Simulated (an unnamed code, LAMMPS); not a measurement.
# Liquid dimethyl carbonate at 300 K (108 atoms): atom by atom

9 dimethyl carbonate placed at random, at 1.07 g/cm³; overlaps pushed apart, then 10 ps at 400 K with MMFF94 bonds, angles, torsions, charges and radii (Halgren, J. Comput. Chem. 17, 490 (1996)) in harmonic and 12-6 forms. Snapshot after 20 ps at 300 K and fixed volume.

This is the geometry as built. Method: Kohn-Sham DFT, PBE+D4, PAW (set soft_2), plane waves (unnamed code); cutoff 420 eV, Γ point, fixed occupations; density 1.07 g/cm³.

Cell vectors (Å):

```
10.785 0.000 0.000
0.000 10.785 0.000
0.000 0.000 10.785
```

Positions in Å, forces in eV/Å, q the Löwdin charge in e:

```csv
atom,x,y,z,q,fx,fy,fz
C1,10.498,3.853,8.361,-0.21,2.148,0.585,0.406
O2,10.245,5.233,8.102,-0.25,-0.356,0.702,0.268
C3,8.954,5.595,8.247,0.67,-0.177,-0.017,-0.658
O4,8.047,4.882,8.660,-0.44,0.569,0.506,-0.154
O5,8.808,6.864,7.745,-0.27,1.408,-1.242,0.482
C6,7.508,7.383,7.948,-0.22,0.438,0.289,1.030
H7,0.747,3.640,7.952,0.20,-1.104,0.191,0.333
H8,10.492,3.644,9.428,0.20,0.059,0.050,0.378
H9,9.749,3.291,7.901,0.21,-1.128,-1.264,-0.913
H10,6.853,6.878,7.292,0.21,-1.123,-0.394,-1.040
H11,7.214,7.107,8.970,0.19,-0.089,0.563,-0.131
H12,7.568,8.460,7.739,0.21,-0.138,-0.272,0.177
C13,7.265,8.772,3.396,-0.19,-1.098,1.734,-0.672
O14,8.545,9.442,3.580,-0.29,1.163,-0.287,0.619
C15,8.671,10.455,4.489,0.70,-1.225,-1.535,0.953
O16,7.760,0.286,5.009,-0.43,-0.119,0.110,-0.508
O17,9.944,10.505,4.950,-0.27,-0.108,-0.761,-1.575
C18,10.115,0.452,6.131,-0.21,-0.073,1.377,0.979
H19,7.398,7.856,2.787,0.21,0.467,0.767,-0.118
H20,6.785,8.378,4.327,0.19,0.449,0.841,-0.197
H21,6.655,9.587,2.847,0.18,0.240,-1.724,0.822
H22,0.390,0.374,6.366,0.23,0.191,0.062,0.048
H23,9.834,1.529,5.999,0.18,0.249,-0.664,0.073
H24,9.533,0.047,6.985,0.20,0.045,-0.027,-0.363
C25,0.632,8.274,9.914,-0.24,0.329,2.353,0.772
O26,10.089,8.210,10.510,-0.26,1.349,0.994,-0.333
C27,9.932,6.989,0.190,0.70,0.332,-0.711,-1.319
O28,0.037,6.156,0.261,-0.45,-0.692,-0.278,0.900
O29,8.614,6.810,0.286,-0.26,-0.351,0.011,0.299
C30,8.270,5.594,0.892,-0.23,1.306,-1.350,1.855
H31,0.646,7.721,9.029,0.23,-0.071,-1.273,-1.533
H32,0.849,9.322,9.617,0.22,-0.377,-0.337,0.486
H33,1.395,7.897,10.596,0.19,-0.043,0.089,0.032
H34,8.443,5.711,2.014,0.18,-0.127,-0.506,-1.069
H35,7.256,5.386,0.715,0.23,-1.663,0.051,-0.340
H36,8.822,4.712,0.465,0.19,-0.081,0.817,0.438
C37,4.001,9.378,5.896,-0.22,-1.503,1.603,-1.670
O38,4.904,9.085,6.916,-0.26,-0.317,-0.551,1.123
C39,4.262,8.736,8.075,0.70,0.363,-0.473,0.054
O40,3.053,8.656,8.272,-0.42,1.510,0.251,-0.346
O41,5.270,8.428,8.952,-0.26,-1.681,0.000,-0.204
C42,4.739,7.944,10.192,-0.24,-1.393,-2.079,-0.857
H43,4.547,9.658,4.975,0.22,0.215,-0.073,0.500
H44,3.322,8.554,5.592,0.18,0.242,0.011,0.531
H45,3.362,10.271,6.184,0.18,0.438,-0.838,-0.284
H46,5.522,7.701,0.065,0.23,1.367,0.168,0.809
H47,4.027,8.608,10.607,0.20,-0.456,1.165,0.559
H48,4.142,6.970,10.099,0.18,0.758,0.890,-0.477
C49,10.414,1.377,1.854,-0.22,0.878,-0.139,0.838
O50,9.044,0.998,1.813,-0.26,-0.304,-0.825,-0.495
C51,8.777,0.414,0.633,0.70,-2.144,0.055,-0.299
O52,9.509,0.301,10.476,-0.41,1.136,-0.032,-0.422
O53,7.436,0.075,0.554,-0.29,1.604,1.023,2.241
C54,7.081,10.476,10.050,-0.21,-0.310,-0.918,-0.716
H55,0.342,0.538,2.036,0.19,-0.595,0.125,-0.548
H56,10.670,1.949,0.965,0.20,0.238,0.087,-0.045
H57,10.473,1.944,2.762,0.23,0.197,0.845,0.490
H58,5.976,10.609,10.041,0.20,0.612,-0.602,-0.347
H59,7.562,0.360,9.345,0.19,-0.077,0.243,-0.528
H60,7.519,9.455,9.866,0.19,-0.966,0.605,-0.097
C61,5.045,5.676,3.078,-0.23,1.100,-2.517,-1.960
O62,3.694,6.044,2.875,-0.27,-0.273,0.791,0.776
C63,3.596,7.372,2.637,0.71,-1.552,-1.314,0.507
O64,4.488,8.117,2.401,-0.43,2.060,1.404,-0.503
O65,2.321,7.720,2.736,-0.26,-0.980,-0.097,-0.806
C66,2.041,9.054,2.260,-0.23,-1.336,0.443,0.125
H67,5.128,4.786,3.722,0.21,-0.367,0.497,0.284
H68,5.384,5.266,2.073,0.18,0.067,0.499,0.777
H69,5.729,6.460,3.357,0.20,-0.035,0.466,0.374
H70,2.728,9.412,1.460,0.20,-0.289,-0.231,0.714
H71,0.969,9.124,1.923,0.20,0.848,-0.680,-0.094
H72,2.004,9.657,3.163,0.21,0.636,0.736,0.064
C73,5.359,1.691,2.559,-0.22,0.412,0.017,-0.441
O74,5.344,2.329,3.832,-0.27,0.172,-0.283,0.433
C75,4.114,2.311,4.406,0.70,0.954,1.373,-1.198
O76,3.117,1.908,3.855,-0.42,-0.591,-0.394,0.621
O77,4.256,3.058,5.514,-0.27,-0.482,0.344,0.034
C78,3.074,3.748,5.926,-0.24,-1.830,-0.971,0.072
H79,4.734,2.281,1.870,0.18,-0.212,-0.479,-0.009
H80,6.375,1.693,2.148,0.22,0.089,0.134,0.422
H81,5.060,0.656,2.710,0.20,-0.362,-0.234,-0.486
H82,2.460,4.290,5.168,0.21,0.782,-0.501,-0.267
H83,2.382,3.034,6.415,0.19,0.149,0.130,-0.144
H84,3.340,4.463,6.658,0.23,0.723,0.805,0.913
C85,10.701,7.064,4.988,-0.23,-0.444,0.648,1.250
O86,10.453,5.703,5.357,-0.29,-0.720,-0.309,0.479
C87,9.140,5.286,5.245,0.70,2.794,1.781,-1.822
O88,8.314,5.977,4.686,-0.45,-1.150,-0.241,0.418
O89,9.117,4.028,5.600,-0.25,-0.072,-0.686,0.868
C90,7.824,3.431,5.473,-0.24,0.270,-0.448,0.200
H91,0.868,7.365,5.467,0.20,-0.617,-0.009,0.383
H92,0.131,7.114,3.969,0.22,0.232,-0.099,-2.161
H93,9.827,7.758,5.146,0.19,0.892,-0.707,0.379
H94,7.791,2.962,4.518,0.22,-0.358,-0.298,-1.039
H95,7.711,2.631,6.197,0.21,0.128,0.042,0.401
H96,7.104,4.210,5.583,0.21,-0.951,0.371,0.038
C97,2.600,3.994,0.300,-0.21,-2.371,0.250,1.841
O98,2.810,3.175,9.981,-0.25,1.518,-0.945,-1.250
C99,4.114,3.267,9.610,0.68,0.665,1.044,0.954
O100,4.910,4.101,10.103,-0.44,-1.634,-1.765,-1.221
O101,4.431,2.312,8.679,-0.25,-1.227,1.349,1.486
C102,5.752,2.581,8.321,-0.21,2.856,0.268,-0.447
H103,3.348,3.893,1.063,0.19,0.827,0.010,0.269
H104,2.485,5.039,0.018,0.20,-0.125,0.193,0.019
H105,1.673,3.608,0.808,0.20,0.359,0.542,-0.662
H106,6.448,2.624,9.236,0.18,-0.960,0.330,-1.247
H107,6.096,1.740,7.740,0.21,-0.008,-0.540,-0.514
H108,5.838,3.501,7.668,0.18,0.001,-0.712,0.935
```

The force components of 0.87 eV/Å r.m.s. hold both thermal displacement and the mismatch between the potential that made the cell and DFT, above all in bond lengths inside molecules. The network of contacts between molecules at the start is that of the classical potential that made the cell, and needn't be the one that DFT or experiment would give. The density was typed from a rule of thumb and may lie off the real one at this temperature. Only the Γ point is sampled, in a cell whose shortest periodic width is 11 Å. The Löwdin charges lack the electrons that the projection spills, 0.042 e an atom on average.

The r.m.s. force component is 0.870 eV/Å; the longest force, 3.78 eV/Å, acts on C87.

The run (unnamed code, SCF and DOS, PBE+D4, H2CO, 108 atoms, k-mesh 1×1×1, cutoff 420 eV) took 13 s on 4 threads of Arm Neoverse V2, shared host.

[Logs are printed without paths, hosts, clocks, repeated set-up lines and the standing remarks that a program may print on its own settings, such as how far it seeks lower states.]

[Hosts, paths, dates, database ids (printed as entryN), source tags and the programs' standing remarks are cut or masked in the printed files.]

[The MMFF94 radii named for the starting cell were scaled by 0.96; in molecules described by MMFF94, hydrogen bound to N, O or S took a small fixed 12-6 site in their place.]
